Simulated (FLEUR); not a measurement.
The system is NdAl, space group Pm-3m.

```xyz
4
Lattice="3.7300 0.0000 0.0000 0.0000 7.4600 0.0000 0.0000 3.7300 3.7300" Properties=species:S:1:pos:R:3 pbc="T T T"
Nd    1.8650    1.8650    1.8650
Nd    1.8650    5.5950    1.8650
Al    0.0000    0.0000    0.0000
Al    0.0000    3.7300    0.0000
```

Computed with FLEUR MaX-R8.1: PBE with U = 6.7 eV, J = 0.7 eV on Nd f; all-electron FLAPW, Dirac cores, scalar-relativistic bands with spin-orbit coupling. Run with kmax 3.6 1/bohr, gmax 10.8 1/bohr, muffin tin radii Nd: 2.8, Al: 2.8 bohr, lmax Nd: [10, 8], Al: [10, 8], hist occupations, smearing width 0.05 eV, mixer Anderson, mixing 0.05, max iterations 130, stop 0.0001 me/bohr³, collinear spin, spin orbit on, 6×3×6 k-mesh, double counting FLL, axis [001], axis cartesian (0, 0, 1), seeded occupations f states of whole m, Hund's three rules, starting moments 3 -3 0 0 μB. Known weakness: open f shell state may not be lowest. The f shell was seeded by Hund's rules, so the run need not end in the lowest state; crystal-field states that mix several m can carry less. This is the lowest of 3 finished starts, no proof of the ground state. Open f shells have many stationary orbital fillings, so the state need not be the lowest, and spin-only moments miss the orbital part.

Q: Predict the orbital moment in the sphere, along the spin axis.

Opposed moments of equal size cancel, so the cell has no net moment. Symmetry leaves 2 kinds of site among the 4 atoms, and equivalent atoms carry values of equal size. Of the orbital moment in the sphere, along the spin axis by atom, the largest in size is -5.88 μB, on Nd1.

Orbital moment in the sphere, along the spin axis by atom:

```tsv
atom	orbital moment in the sphere, along the spin axis (μB)
Nd1	-5.88
Nd2	5.88
Al3	0.00
Al4	0.00
```

Measured cost of this study's runs, whether or not they are used above (FLEUR, SCF, NdAl), all on 4 MPI ranks of Intel Xeon Platinum 8259CL at 2.50GHz (Skylake/Cascade Lake), shared host:

| level | atoms | k-mesh | wall time |
| --- | --- | --- | --- |
| PBE+U, LAPW, spin-polarised | 2 | 6×6×6 | 26 s |
| PBE+U, LAPW, spin-polarised | 4 | 6×3×6 | 1.7 min |
| PBE+U, LAPW, spin-polarised | 4 | 3×6×6 | 75 s |
| PBE+U, LAPW, spin-orbit | 4 | 6×3×6 | 15 min |

[Logs and program files are shortened in this print: banners, set-up blocks, solver, clock and traceback lines can be left out without a mark of their own.]

[Logs are printed without paths, hosts, clocks, repeated set-up lines and the standing remarks that a program may print on its own settings, such as how far it seeks lower states.]

[Hosts, paths, dates, database ids (printed as entryN), source tags and the programs' standing remarks are cut or masked in the printed files.]

[Where a cell is said to come from a database of computed structures, the database is the Materials Project.]
